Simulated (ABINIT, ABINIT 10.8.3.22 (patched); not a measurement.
## A GW run on Ca2Si (Fm-3m) in ABINIT, with inputs changed

A base run on Ca2Si (Fm-3m), then changed inputs.

Program: ABINIT 10.8.3.22 (patched build). Level of theory: LDA and many-body steps on it, plane waves. Results are calculated unless marked as measured.

## 1. Set-up

Symmetry: Fm-3m, No. 225, cubic system. The conventional cell has a = 7.170 Å, b = 7.170 Å, c = 7.170 Å, α = 90.00°, β = 90.00°, γ = 90.00°. Nearest to Ca lie 4 Si at 3.10 Å. Si has 8 Ca at 3.10 Å nearest. Farther neighbours are not listed.

The cell and positions are those that the Materials Project relaxed with its own functionals (PBE, PBE+U or r2SCAN), kept fixed.

## 2. Screening, 2×2×2 mesh, 43 bands, screening to 87.1 eV

This step: ABINIT 10.8.3.22 (patched build); RPA screening on LDA, plane waves, norm-conserving pseudopotentials.

The RPA dielectric matrix is built and inverted for each q.

run.abi

```
acell 3*1.0 Angstrom
rprim 
  -0.000000000000 3.585232820000 3.585232820000
  3.585232820000 -0.000000000000 3.585232820000
  3.585232820000 3.585232820000 -0.000000000000
ntypat 2
znucl 20 14
natom 3
typat 1 1 2
xred 
  0.750000000000 0.750000000000 0.750000000000
  0.250000000000 0.250000000000 0.250000000000
  0.000000000000 0.000000000000 0.000000000000
pp_dirpath "pseudos"
pseudos "Ca.upf, Si.upf"
ecut 30
ngkpt 2 2 2
nshiftk 1
shiftk 0 0 0
kptopt 1
chksymbreak 0
istwfk *1
occopt 1
irdwfk 1
optdriver 3
nband 43
ecuteps 3.2
inclvkb 2
awtr 1
symchi 1
indata_prefix "in"
outdata_prefix "out"
tmpdata_prefix "tmp"
```

Run with:

```sh
abinit run.abi > log
```

What it wrote:

```text
.Version 10.8.3.22 of ABINIT. v10.8.2 released Aug 2026.

 Symmetries : space group Fm -3 m (#225); Bravais cF (face-center cubic)
[... echo of the input left out ...]
== DATASET  1 ==================================================================
-   mpi_nproc: 1, omp_nthreads: -1 (-1 if OMP is not activated)

--- !DatasetInfo
iteration_state: {dtset: 1, }
dimensions: {natom: 3, nkpt: 3, mband: 43, nsppol: 1, nspinor: 1, nspden: 1, mpw: 4910, }
cutoff_energies: {ecut:  30.0, pawecutdg:  -1.0, }
electrons: {nelect:   2.40000000E+01, charge:   0.00000000E+00, occopt:   1.00000000E+00, tsmear:   1.00000000E-02, }

 SCREENING: Calculation of the susceptibility and dielectric matrices

 Based on a program developped by R.W. Godby, V. Olevano, G. Onida, and L. Reining.
 Incorporated in ABINIT by V. Olevano, G.-M. Rignanese, and M. Torrent.
.Using double precision arithmetic ; gwpc =  8

[... cell and pseudopotentials left out ...]
--------------------------------------------------------------------------------

 ==== K-mesh for the wavefunctions ====
 Number of points in the irreducible wedge :     3
[... list of points left out ...]
 Together with 48 symmetry operations and time-reversal symmetry
 yields     8 points in the full Brillouin Zone.

 ==== Q-mesh for the screening function ====
 Number of points in the irreducible wedge :     3
[... list of points left out ...]
 Together with 48 symmetry operations and time-reversal symmetry
 yields     8 points in the full Brillouin Zone.

 setmesh: FFT mesh size selected  =    32x   32x   32
          total number of points  =        32768

 vcoul_init : cutoff-mode = AUXILIARY_FUNCTION
 q-points for optical limit:   1
     1)      0.000010    0.000020    0.000030

- screening: taking advantage of time-reversal symmetry
- Maximum band index for partially occupied states nbvw = 12
- Remaining bands to be divided among processors   nbcw = 31
- Number of bands treated by each node ~31

 Number of electrons calculated from density =   24.0000; Expected =   24.0000
 average of density, n =  0.038586
 r_s =    1.8358
 omega_plasma =   18.9484 [eV]

 calculating chi0 at frequencies [eV] :
  1    0.000000E+00    0.000000E+00
  2    0.000000E+00    1.894837E+01

--------------------------------------------------------------------------------
  q-point number  1        q = ( 0.000000, 0.000000, 0.000000) [r.l.u.]
--------------------------------------------------------------------------------
[... chi0 elements left out ...]
 For q-point:  0.000010 0.000020 0.000030
  dielectric constant =  67.9500
  dielectric constant without local fields =  90.4051

  Average fulfillment of the sum rule on Im[epsilon] for q-point    1 :     46.13  [%]
[... wings left out ...]
  q-point number  2        q = ( 0.500000, 0.000000, 0.000000) [r.l.u.]
--------------------------------------------------------------------------------
[... chi0 elements left out ...]
  Average fulfillment of the sum rule on Im[epsilon] for q-point    2 :     56.58  [%]

 [... 1 further q-points ...]
```

Wall time 5.3 s (1 MPI rank of Arm Neoverse V2, shared host); peak memory 0.16 GiB.

Numbers from this step:

```yaml
eps_infinity_with_local_fields_on_this_mesh_along_the_program_s_q_direction: 67.95
the_same_without_local_fields: 90.41
plasma_frequency: 18.95 eV
plane_waves_in_the_screening_matrix: 169
```

Local fields lower ε∞ by 25 %. On a Γ-centred mesh this coarse the value itself is usually too large, while a short band sum pulls it down.

## 3. Base

The self-energy is evaluated for the states that the input lists, and the levels follow from it, in one-shot runs by the linearised quasiparticle equation.

This step: G0W0 on LDA, plane waves, norm-conserving pseudopotentials.

Changes to run.abi since step 2:

```diff
@@ -24,8 +24,17 @@
 irdwfk 1
-optdriver 3
+optdriver 4
 nband 43
+gwcalctyp 0
+ecutsigx 30
+symsigma 1
+nkptgw 2
+kptgw 
+  0.5000000000 0.5000000000 0.0000000000
+  0.0000000000 0.0000000000 0.0000000000
+bdgw 
+  11 14
+  10 15
 ecuteps 3.2
-inclvkb 2
-awtr 1
-symchi 1
+irdscr 1
+ppmodel 1
 indata_prefix "in"
```

Run with:

```sh
abinit run.abi > log
```

What it wrote:

```text
.Version 10.8.3.22 of ABINIT. v10.8.2 released Aug 2026.

 Symmetries : space group Fm -3 m (#225); Bravais cF (face-center cubic)
[... echo of the input left out ...]
== DATASET  1 ==================================================================
-   mpi_nproc: 1, omp_nthreads: -1 (-1 if OMP is not activated)

--- !DatasetInfo
iteration_state: {dtset: 1, }
dimensions: {natom: 3, nkpt: 3, mband: 43, nsppol: 1, nspinor: 1, nspden: 1, mpw: 4910, }
cutoff_energies: {ecut:  30.0, pawecutdg:  -1.0, }
electrons: {nelect:   2.40000000E+01, charge:   0.00000000E+00, occopt:   1.00000000E+00, tsmear:   1.00000000E-02, }

 SIGMA: Calculation of the GW corrections

 Based on a program developped by R.W. Godby, V. Olevano, G. Onida, and L. Reining.
 Incorporated in ABINIT by V. Olevano, G.-M. Rignanese, and M. Torrent.
.Using double precision arithmetic ; gwpc =  8

[... cell and pseudopotentials left out ...]
--------------------------------------------------------------------------------

 ==== K-mesh for the wavefunctions ====
 Number of points in the irreducible wedge :     3
[... list of points left out ...]
 Together with 48 symmetry operations and time-reversal symmetry
 yields     8 points in the full Brillouin Zone.

 ==== Q-mesh for screening function ====
 Number of points in the irreducible wedge :     3
[... list of points left out ...]
 Together with 48 symmetry operations and time-reversal symmetry
 yields     8 points in the full Brillouin Zone.

 vcoul_init : cutoff-mode = AUXILIARY_FUNCTION
 q-points for optical limit:   1
     1)      0.000010    0.000020    0.000030
 setmesh: FFT mesh size selected  =    48x   48x   48
          total number of points  =       110592

 Number of electrons calculated from density =   24.0000; Expected =   24.0000
 average of density, n =  0.038586
 r_s =    1.8358
 omega_plasma =   18.9484 [eV]

 === KS Band Gaps ===
  >>>> For spin  1
   Minimum direct gap =   0.5088 [eV], located at k-point      :   0.5000  0.5000  0.0000
   Fundamental gap    =   0.5088 [eV], Top of valence bands at :   0.5000  0.5000  0.0000
                                       Bottom of conduction at :   0.5000  0.5000  0.0000
 SIGMA fundamental parameters:
 PLASMON POLE MODEL  1
 number of plane-waves for SigmaX                 4909
 number of plane-waves for SigmaC and W            169
 number of plane-waves for wavefunctions          4909
 number of bands                                    43
 number of independent spin polarizations            1
 number of spinorial components                      1
 number of k-points in IBZ                           3
 number of q-points in IBZ                           3
 number of symmetry operations                      48
 number of k-points in BZ                            8
 number of q-points in BZ                            8
 number of frequencies for dSigma/dE                 9
 frequency step for dSigma/dE [eV]                0.25
 number of omega for Sigma on real axis              0
 max omega for Sigma on real axis  [eV]           0.00
 zcut for avoiding poles [eV]                     0.10

 EPSILON^-1 parameters (SCR file):
 dimension of the eps^-1 matrix on file            169
 dimension of the eps^-1 matrix used               169
 number of plane-waves for wavefunctions          4909
 number of bands                                    43
 number of q-points in IBZ                           3
 number of frequencies                               2
 number of real frequencies                          1
 number of imag frequencies                          1

 matrix elements of self-energy operator (all in [eV])

 Perturbative Calculation

--- !SelfEnergy_ee
iteration_state: {dtset: 1, }
kpoint     : [   0.500,    0.500,    0.000, ]
spin       : 1
KS_gap     :    0.509
QP_gap     :    1.010
Delta_QP_KS:    0.501
data: !SigmaeeData |
     Band     E0 <VxcDFT>   SigX SigC(E0)      Z dSigC/dE  Sig(E)    E-E0       E
       11   3.544  -9.945 -11.419   1.807   0.755  -0.325  -9.694   0.251   3.795
       12   3.544  -9.945 -11.419   1.807   0.755  -0.325  -9.694   0.251   3.795
       13   4.053  -8.148  -3.922  -3.257   0.776  -0.288  -7.395   0.752   4.805
       14   5.109 -10.552  -5.178  -3.634   0.767  -0.303  -9.217   1.336   6.445

--- !SelfEnergy_ee
iteration_state: {dtset: 1, }
kpoint     : [   0.000,    0.000,    0.000, ]
spin       : 1
KS_gap     :    2.037
QP_gap     :    2.140
Delta_QP_KS:    0.104
data: !SigmaeeData |
     Band     E0 <VxcDFT>   SigX SigC(E0)      Z dSigC/dE  Sig(E)    E-E0       E
       10   3.150 -10.302 -11.207   1.585   0.754  -0.327  -9.790   0.512   3.662
       11   3.150 -10.302 -11.207   1.585   0.754  -0.327  -9.790   0.512   3.662
       12   3.150 -10.302 -11.207   1.585   0.754  -0.327  -9.790   0.512   3.662
       13   5.187  -8.012  -3.754  -3.462   0.773  -0.294  -7.397   0.616   5.803
       14   5.307 -11.657  -5.687  -3.834   0.763  -0.311 -10.028   1.629   6.937
       15   5.307 -11.657  -5.687  -3.834   0.763  -0.311 -10.028   1.629   6.937

== END DATASET(S) ==============================================================
================================================================================

 -outvars: echo values of variables after computation  --------
           etotal      0.0000000000E+00
            nband          43
             nkpt           3
          spgroup         225
 [... the other variables as echoed above ...]

 Calculation completed.
```

Elapsed: 4.3 s, on 1 MPI rank; peak memory 0.2 GiB.

This step gave:

```
G0W0 gap on the points computed              : 1.010 eV
starting gap on the mesh                     : 0.5089 eV
k of the valence top                         : 0.5, 0.5, 0
k of the conduction bottom                   : 0.5, 0.5, 0
Z at the valence top                         : 0.755
Z at the conduction bottom                   : 0.776
least direct G0W0 gap on the computed points : 1.010 eV
```

The gap on the mesh goes from 0.51 eV to 1.01 eV, a correction of +0.50 eV.

## 4. Fewer bands in the self-energy

Changes to run.abi since step 3:

```diff
@@ -25,3 +25,3 @@
 optdriver 4
-nband 43
+nband 18
 gwcalctyp 0
```

Run with:

```sh
abinit run.abi > log
```

What it wrote:

```text
.Version 10.8.3.22 of ABINIT. v10.8.2 released Aug 2026.

 Symmetries : space group Fm -3 m (#225); Bravais cF (face-center cubic)
[... echo of the input left out ...]
== DATASET  1 ==================================================================
-   mpi_nproc: 1, omp_nthreads: -1 (-1 if OMP is not activated)

--- !DatasetInfo
iteration_state: {dtset: 1, }
dimensions: {natom: 3, nkpt: 3, mband: 18, nsppol: 1, nspinor: 1, nspden: 1, mpw: 4910, }
cutoff_energies: {ecut:  30.0, pawecutdg:  -1.0, }
electrons: {nelect:   2.40000000E+01, charge:   0.00000000E+00, occopt:   1.00000000E+00, tsmear:   1.00000000E-02, }

 SIGMA: Calculation of the GW corrections

 Based on a program developped by R.W. Godby, V. Olevano, G. Onida, and L. Reining.
 Incorporated in ABINIT by V. Olevano, G.-M. Rignanese, and M. Torrent.
.Using double precision arithmetic ; gwpc =  8

[... cell and pseudopotentials left out ...]
--------------------------------------------------------------------------------

 ==== K-mesh for the wavefunctions ====
 Number of points in the irreducible wedge :     3
[... list of points left out ...]
 Together with 48 symmetry operations and time-reversal symmetry
 yields     8 points in the full Brillouin Zone.

 ==== Q-mesh for screening function ====
 Number of points in the irreducible wedge :     3
[... list of points left out ...]
 Together with 48 symmetry operations and time-reversal symmetry
 yields     8 points in the full Brillouin Zone.

 vcoul_init : cutoff-mode = AUXILIARY_FUNCTION
 q-points for optical limit:   1
     1)      0.000010    0.000020    0.000030
 setmesh: FFT mesh size selected  =    48x   48x   48
          total number of points  =       110592

 Number of electrons calculated from density =   24.0000; Expected =   24.0000
[...]
number of omega for Sigma on real axis              0
 max omega for Sigma on real axis  [eV]           0.00
 zcut for avoiding poles [eV]                     0.10

 EPSILON^-1 parameters (SCR file):
 dimension of the eps^-1 matrix on file            169
 dimension of the eps^-1 matrix used               169
 number of plane-waves for wavefunctions          4909
 number of bands                                    43
 number of q-points in IBZ                           3
 number of frequencies                               2
 number of real frequencies                          1
 number of imag frequencies                          1

 matrix elements of self-energy operator (all in [eV])

 Perturbative Calculation

--- !SelfEnergy_ee
iteration_state: {dtset: 1, }
kpoint     : [   0.500,    0.500,    0.000, ]
spin       : 1
KS_gap     :    0.509
QP_gap     :    0.791
Delta_QP_KS:    0.282
data: !SigmaeeData |
     Band     E0 <VxcDFT>   SigX SigC(E0)      Z dSigC/dE  Sig(E)    E-E0       E
       11   3.544  -9.945 -11.419   3.130   0.786  -0.272  -8.643   1.302   4.846
       12   3.544  -9.945 -11.419   3.130   0.786  -0.272  -8.643   1.302   4.846
       13   4.053  -8.148  -3.922  -2.257   0.804  -0.243  -6.564   1.584   5.637
[...]
--- !SelfEnergy_ee
iteration_state: {dtset: 1, }
kpoint     : [   0.000,    0.000,    0.000, ]
spin       : 1
KS_gap     :    2.037
QP_gap     :    2.401
Delta_QP_KS:    0.365
data: !SigmaeeData |
     Band     E0 <VxcDFT>   SigX SigC(E0)      Z dSigC/dE  Sig(E)    E-E0       E
[...]
14   5.307 -11.657  -5.687  -2.278   0.811  -0.233  -8.662   2.995   8.302
       15   5.307 -11.657  -5.687  -2.278   0.811  -0.233  -8.662   2.995   8.302

== END DATASET(S) ==============================================================
================================================================================

 -outvars: echo values of variables after computation  --------
           etotal      0.0000000000E+00
            nband          18
             nkpt           3
          spgroup         225
 [... the other variables as echoed above ...]

 Calculation completed.
```

The job ended after 3.2 s (1 MPI rank; peak memory 0.19 GiB).

This step gave:

| Item | Value |
| --- | --- |
| G0W0 gap on the points computed | 0.7910 eV |
| starting gap on the mesh | 0.5089 eV |
| k of the valence top | 0.5, 0.5, 0 |
| k of the conduction bottom | 0.5, 0.5, 0 |
| Z at the valence top | 0.786 |
| Z at the conduction bottom | 0.804 |
| least direct G0W0 gap on the computed points | 0.7910 eV |

## 5. Scissors in G

Changes to run.abi since step 4:

```diff
@@ -25,3 +25,3 @@
 optdriver 4
-nband 18
+nband 43
 gwcalctyp 0
@@ -39,2 +39,3 @@
 ppmodel 1
+mbpt_sciss 0.5 eV
 indata_prefix "in"
```

Run with:

```sh
abinit run.abi > log
```

What it wrote:

```text
.Version 10.8.3.22 of ABINIT. v10.8.2 released Aug 2026.

 Symmetries : space group Fm -3 m (#225); Bravais cF (face-center cubic)
[... echo of the input left out ...]
== DATASET  1 ==================================================================
-   mpi_nproc: 1, omp_nthreads: -1 (-1 if OMP is not activated)

--- !DatasetInfo
iteration_state: {dtset: 1, }
dimensions: {natom: 3, nkpt: 3, mband: 43, nsppol: 1, nspinor: 1, nspden: 1, mpw: 4910, }
cutoff_energies: {ecut:  30.0, pawecutdg:  -1.0, }
electrons: {nelect:   2.40000000E+01, charge:   0.00000000E+00, occopt:   1.00000000E+00, tsmear:   1.00000000E-02, }

 SIGMA: Calculation of the GW corrections

 Based on a program developped by R.W. Godby, V. Olevano, G. Onida, and L. Reining.
 Incorporated in ABINIT by V. Olevano, G.-M. Rignanese, and M. Torrent.
.Using double precision arithmetic ; gwpc =  8

[... cell and pseudopotentials left out ...]
--------------------------------------------------------------------------------

 ==== K-mesh for the wavefunctions ====
 Number of points in the irreducible wedge :     3
[... list of points left out ...]
 Together with 48 symmetry operations and time-reversal symmetry
 yields     8 points in the full Brillouin Zone.

 ==== Q-mesh for screening function ====
 Number of points in the irreducible wedge :     3
[... list of points left out ...]
 Together with 48 symmetry operations and time-reversal symmetry
 yields     8 points in the full Brillouin Zone.

 vcoul_init : cutoff-mode = AUXILIARY_FUNCTION
 q-points for optical limit:   1
     1)      0.000010    0.000020    0.000030
 setmesh: FFT mesh size selected  =    48x   48x   48
          total number of points  =       110592

 Number of electrons calculated from density =   24.0000; Expected =   24.0000
[...]
max omega for Sigma on real axis  [eV]           0.00
 zcut for avoiding poles [eV]                     0.10
 scissor energy [eV]                              0.50

 EPSILON^-1 parameters (SCR file):
 dimension of the eps^-1 matrix on file            169
 dimension of the eps^-1 matrix used               169
 number of plane-waves for wavefunctions          4909
 number of bands                                    43
 number of q-points in IBZ                           3
 number of frequencies                               2
 number of real frequencies                          1
 number of imag frequencies                          1

 matrix elements of self-energy operator (all in [eV])

 Perturbative Calculation

--- !SelfEnergy_ee
iteration_state: {dtset: 1, }
kpoint     : [   0.500,    0.500,    0.000, ]
spin       : 1
KS_gap     :    0.509
QP_gap     :    1.075
Delta_QP_KS:    0.566
data: !SigmaeeData |
     Band     E0 <VxcDFT>   SigX SigC(E0)      Z dSigC/dE  Sig(E)    E-E0       E
       11   3.544  -9.945 -11.419   1.848   0.757  -0.321  -9.662   0.283   3.827
       12   3.544  -9.945 -11.419   1.848   0.757  -0.321  -9.662   0.283   3.827
       13   4.053  -8.148  -3.922  -3.277   0.778  -0.285  -7.299   0.849   4.902
[...]
--- !SelfEnergy_ee
iteration_state: {dtset: 1, }
kpoint     : [   0.000,    0.000,    0.000, ]
spin       : 1
KS_gap     :    2.037
QP_gap     :    2.205
Delta_QP_KS:    0.168
data: !SigmaeeData |
     Band     E0 <VxcDFT>   SigX SigC(E0)      Z dSigC/dE  Sig(E)    E-E0       E
[...]
14   5.307 -11.657  -5.687  -3.849   0.764  -0.309  -9.919   1.738   7.045
       15   5.307 -11.657  -5.687  -3.849   0.764  -0.309  -9.919   1.738   7.045

== END DATASET(S) ==============================================================
================================================================================

 -outvars: echo values of variables after computation  --------
           etotal      0.0000000000E+00
            nband          43
             nkpt           3
          spgroup         225
 [... the other variables as echoed above ...]

 Calculation completed.
```

It took 4.3 s on 1 MPI rank; peak memory 0.2 GiB.

Numbers from this step:

```yaml
g0w0_gap_on_the_points_computed: 1.075 eV
starting_gap_on_the_mesh: 0.5089 eV
k_of_the_valence_top: 0.5, 0.5, 0
k_of_the_conduction_bottom: 0.5, 0.5, 0
z_at_the_valence_top: 0.757
z_at_the_conduction_bottom: 0.778
least_direct_g0w0_gap_on_the_computed_points: 1.075 eV
```

(Part 1 of 2 ends here.)

[Paths, hosts, dates, memory and timing lines, banners, echoed tables and standing remarks are left out of the program output.]

[Logs are printed without paths, hosts, clocks, repeated set-up lines and the standing remarks that a program may print on its own settings, such as how far it seeks lower states.]

[Runs of the session that timed out or met a known fault of the program may be left out.]

[Hosts, paths, dates, database ids (printed as entryN), source tags and the programs' standing remarks are cut or masked in the printed files.]

[G0W0 gaps are taken among the corrected bands and points alone; a level outside them can change the order at an edge.]

[Where the unnamed code stands beside ABINIT at settings called matched, ABINIT's density can come from a denser mesh and the files from another edition; pairs whose starting gaps differed by over 0.03 eV were left out, so agreement reads better than it is.]
